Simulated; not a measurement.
# Band extrema and thermoelectric coefficients of WS2 (Tungstenite), part 3 of 4

Aim: where do the bands of WS2 (Tungstenite) have their extrema, how heavy are electrons and holes, and what Seebeck coefficient follows?

DFT PBEsol+D4, scalar-relativistic, plane waves, PAW; PAW set soft_1.

So far, gap on the ground-state mesh (eV): step 2 (a first look on a coarse mesh) 0.974; step 3 (relaxing the structure) 0.814; step 4 (tighter thresholds) 0.812. The relaxed cell has a = 3.131, c = 17.901 Å (conventional setting).

**6. Locating the extrema**

An extremum need not lie on a mesh point. Small steps around each candidate give slope and curvature, and a Newton step moves towards the true extremum.

input.yaml

```yaml
crystal:
  lattice:
    - [1.5655473542, 0.9038691864, 5.9669546202]
    - [-1.5655473542, 0.9038691864, 5.9669546202]
    - [0.0, -1.8077383728, 5.9669546202]
  atoms:
    - { symbol: W, position: [0.9993485505, -0.0006514495, -0.0006514495] }
    - { symbol: S, position: [0.7535968325, 0.7535968325, 0.7535968325] }
    - { symbol: S, position: [0.578354617, 0.578354617, 0.578354617] }
kpoints:
  mp_grid: { grid: [12, 12, 12] }
hamiltonian:
  xc: pbesol
  dispersion: d4
  pseudopotentials: { kind: paw, paw: { folder: soft_1 }, xc_functional: pbe }
scf:
  occupations: { method: gaussian, width: 0.01 }
  n_extra_bands: 9
output:
  eigenvalues: true
  eigenstates:
    kpoints:
      - [0.0, 0.166666667, -0.166666667]
      - [0.016220462, 0.150446205, -0.166666667]
      - [0.009364888, 0.176031555, -0.185396443]
      - [0.061822952, 0.228489619, -0.104843715]
      - [0.018091574, 0.161819044, -0.179910618]
      - [0.004847623, 0.148575092, -0.153422715]
      - [0.055185027, 0.198912497, -0.122951238]
      - [-0.03224583, 0.11148164, -0.210382095]
      [... 30 more points cut here ...]
checkpoint:
  read: start.run
  write: ck
  compress: false
  write_wavefunctions: false
  write_every: 100000
```

Command:

```sh
$ dft run input.yaml --threads 4 --pin off --max-ram 10240MiB --backend cpu --events-out ev --progress --plain --runs-dir out
```

Numbers of over 12 decimals in the logs are rounded to 6 here.

The log of the run:

```text
[...]
Crystal: 3 atoms, lattice volume = 50.661 Å³
Basis set: ecut = 420 eV, 997 PW (Γ), FFT grids on a1−a3, a2−a3, a3
Bands: 22, of which v1, the nominal top of the filled ones, is band 13 counted from 1 (12 counted from 0)
Symmetry: 6 space group operations
[...]
k-points: 189 of 1728 (time reversal used)
[...]
SCF iter   6: F=-12030.875947 eV  HF=-12030.875947 eV  |F-HF|=1.46e-11  |Δ(HF+E_count)|=  1.46e-11  Δρ=2.24e-7  dr2=1.94e-11  ethr=1.00e-12  ⟨swp⟩=1.5  Hψ=9632  notcnv=0
SCF 1 converged in 6 iterations: F = -12030.875947 eV  dr2 = 1.94e-11
[...]
SCF converged after 6 iterations
Free energy (F): -12030.875947 eV
[...]
Internal energy: -12030.875947 eV  (E = F + TS)
E sigma→0 (E₀):  -12030.875947 eV
Fermi energy:    12.960245 eV
[...]
--- Band table (eV; the first three rows and the last of 189) ---
  k-point 0: bands = [... 9 lower, 10.1678, 10.1678, 11.0231, 11.1809, 14.6726, 14.6726, 15.0425, 15.0425, ... 5 higher]
  k-point 1: bands = [... 9 lower, 9.7272, 9.9698, 10.9937, 11.3432, 14.5836, 14.7071, 14.8528, 14.9796, ... 5 higher]
  k-point 2: bands = [... 9 lower, 9.3804, 9.5146, 10.9135, 11.1921, 13.9632, 14.7067, 14.8973, 15.3856, ... 5 higher]
  k-point 188: bands = [... 9 lower, 8.8883, 10.2230, 10.2230, 12.5541, 14.7731, 14.7731, 14.8711, 14.8711, ... 5 higher]
```

Elapsed: 5.6 s, on 4 threads of Arm Neoverse V1, shared host; peak memory 0.5 GiB.

**7. Locating the extrema**

input.yaml, the sections that differ from step 6:

```yaml
output:
  eigenvalues: true
  eigenstates:
    kpoints:
      - [0.0, 0.181442454, -0.181442454]
      - [0.005406821, 0.176035633, -0.181442454]
      - [0.003121629, 0.184564083, -0.187685713]
      - [0.020607651, 0.202050105, -0.160834803]
      - [0.006030525, 0.17982658, -0.185857105]
      - [0.001615874, 0.175411929, -0.177027804]
      - [0.018395009, 0.192191064, -0.166870645]
      - [-0.01074861, 0.163047445, -0.196014264]
      - [0.016779135, 0.198221589, -0.171285295]
      - [-0.012364484, 0.16907797, -0.200428914]
      - [-0.005406821, 0.186849275, -0.181442454]
      - [-0.003121629, 0.178320825, -0.175199195]
      - [-0.020607651, 0.160834803, -0.202050105]
      - [-0.006030525, 0.183058328, -0.177027804]
      - [-0.001615874, 0.187472979, -0.185857105]
      - [-0.018395009, 0.170693844, -0.196014264]
      - [0.01074861, 0.199837463, -0.166870645]
      - [-0.016779135, 0.164663319, -0.191599613]
      - [0.012364484, 0.193806938, -0.162455994]
# crystal, kpoints, hamiltonian, scf, checkpoint: as in step 6
```

The log of the run:

```text
[...]
Crystal: 3 atoms, lattice volume = 50.661 Å³
Basis set: ecut = 420 eV, 997 PW (Γ), FFT grids on a1−a3, a2−a3, a3
Bands: 22, of which v1, the nominal top of the filled ones, is band 13 counted from 1 (12 counted from 0)
Symmetry: 6 space group operations
[...]
k-points: 189 of 1728 (time reversal used)
[...]
--- Band table (eV; the first three rows and the last of 189) ---
  k-point 0: bands = [... 9 lower, 10.1678, 10.1678, 11.0231, 11.1809, 14.6726, 14.6726, 15.0425, 15.0425, ... 5 higher]
  k-point 1: bands = [... 9 lower, 9.7272, 9.9698, 10.9937, 11.3432, 14.5836, 14.7071, 14.8528, 14.9796, ... 5 higher]
  k-point 2: bands = [... 9 lower, 9.3804, 9.5146, 10.9135, 11.1921, 13.9632, 14.7067, 14.8973, 15.3856, ... 5 higher]
  k-point 188: bands = [... 9 lower, 8.8883, 10.2230, 10.2230, 12.5541, 14.7731, 14.7731, 14.8711, 14.8711, ... 5 higher]
[key lines of the parts left out:]
SCF converged after 6 iterations
Free energy (F): -12030.875947 eV
Fermi energy:    12.960245 eV
```

Elapsed: 5.2 s, on 4 threads; peak memory 0.51 GiB; 20 s of CPU time.

**8. Curvature at the band edges**

The curvature is taken from levels at small steps around each extremum, in 13 directions and at two step lengths.

input.yaml, the sections that differ from step 7:

```yaml
output:
  eigenvalues: true
  eigenstates:
    kpoints:
      - [0.0, 0.180733145, -0.180733145]
      - [0.001993317, 0.178739828, -0.180733145]
      - [0.001150842, 0.181883987, -0.183034829]
      - [0.007597363, 0.188330508, -0.173135782]
      - [0.002223256, 0.180137425, -0.182360681]
      - [0.00059572, 0.178509889, -0.179105609]
      - [0.006781634, 0.184695804, -0.175360998]
      - [-0.003962659, 0.173951511, -0.186105292]
      [... 151 more points cut here ...]
# crystal, kpoints, hamiltonian, scf, checkpoint: as in step 7
```

The log of the run:

```text
[...]
Crystal: 3 atoms, lattice volume = 50.661 Å³
Basis set: ecut = 420 eV, 997 PW (Γ), FFT grids on a1−a3, a2−a3, a3
Bands: 22, of which v1, the nominal top of the filled ones, is band 13 counted from 1 (12 counted from 0)
Symmetry: 6 space group operations
[...]
k-points: 189 of 1728 (time reversal used)
[...]
SCF iter   6: F=-12030.875947 eV  HF=-12030.875947 eV  |F-HF|=1.46e-11  |Δ(HF+E_count)|=  1.46e-11  Δρ=2.24e-7  dr2=1.94e-11  ethr=1.00e-12  ⟨swp⟩=1.5  Hψ=9632  notcnv=0
SCF 1 converged in 6 iterations: F = -12030.875947 eV  dr2 = 1.94e-11
[...]
SCF converged after 6 iterations
Free energy (F): -12030.875947 eV
[...]
Internal energy: -12030.875947 eV  (E = F + TS)
E sigma→0 (E₀):  -12030.875947 eV
Fermi energy:    12.960245 eV
[...]
--- Band table (eV; the first three rows and the last of 189) ---
  k-point 0: bands = [... 9 lower, 10.1678, 10.1678, 11.0231, 11.1809, 14.6726, 14.6726, 15.0425, 15.0425, ... 5 higher]
  k-point 1: bands = [... 9 lower, 9.7272, 9.9698, 10.9937, 11.3432, 14.5836, 14.7071, 14.8528, 14.9796, ... 5 higher]
  k-point 2: bands = [... 9 lower, 9.3804, 9.5146, 10.9135, 11.1921, 13.9632, 14.7067, 14.8973, 15.3856, ... 5 higher]
  k-point 188: bands = [... 9 lower, 8.8883, 10.2230, 10.2230, 12.5541, 14.7731, 14.7731, 14.8711, 14.8711, ... 5 higher]
```

The job ended after 7.8 s (4 threads; peak memory 0.51 GiB; 30 s of CPU time).

Numbers from this step:

```
gap                             : 0.7914 eV
least direct gap at the extrema : 2.219 eV
```

Principal masses from central differences at 0.008 and 0.03 1/Å; none where several bands meet, where no mass tensor could be fitted or where the gap at the point is too small for a parabola; further search points (duplicates, points on the flank of a listed extremum, points without a mass tensor) are left out. Band extrema:

```
      band           point    k1      k2       k3  valleys in the zone  degeneracy  E - E_VBM (eV)  direct gap there (eV)  m1 (m_e)  m2 (m_e)  m3 (m_e)  DOS mass of one valley (m_e)  conductivity mass (m_e)  non-parabolicity (1/eV)
conduction  (0,0.18,-0.18)     0  0.1807  -0.1807                    6           1          0.7914                  2.445     0.392     0.555      0.58                         0.502                    0.494                        -
   valence               T  -0.5    -0.5     -0.5                    1           1               0                  2.219     0.522     0.522     0.832                         0.609                    0.596                        -
```

Cartesian directions of the cell. Directional masses, by row:

```
      band           point  branch from the edge  offset from the edge (eV)  m along 100 (m_e)  m along 010 (m_e)  m along 001 (m_e)  m along 110 (m_e)  m along 101 (m_e)  m along 011 (m_e)  m along 111 (m_e)
conduction  (0,0.18,-0.18)                     1                          0               0.57              0.556              0.397              0.573              0.489              0.481              0.531
   valence               T                     1                          0              0.521              0.521              0.829              0.521              0.642              0.642              0.596
```

The refined gap is 0.791 eV, 21 meV under the value on the ground-state mesh, which misses an extremum. Spin–orbit coupling is left out, and with these heavy atoms it can move the edges and change the masses.

(Continued in part 4 of 4.)

[Launcher and loader lines and one remark on files are left out of these logs.]

[Logs are printed without paths, hosts, clocks, repeated set-up lines and the standing remarks that a program may print on its own settings, such as how far it seeks lower states.]

[Hosts, paths, dates, database ids (printed as entryN), source tags and the programs' standing remarks are cut or masked in the printed files.]
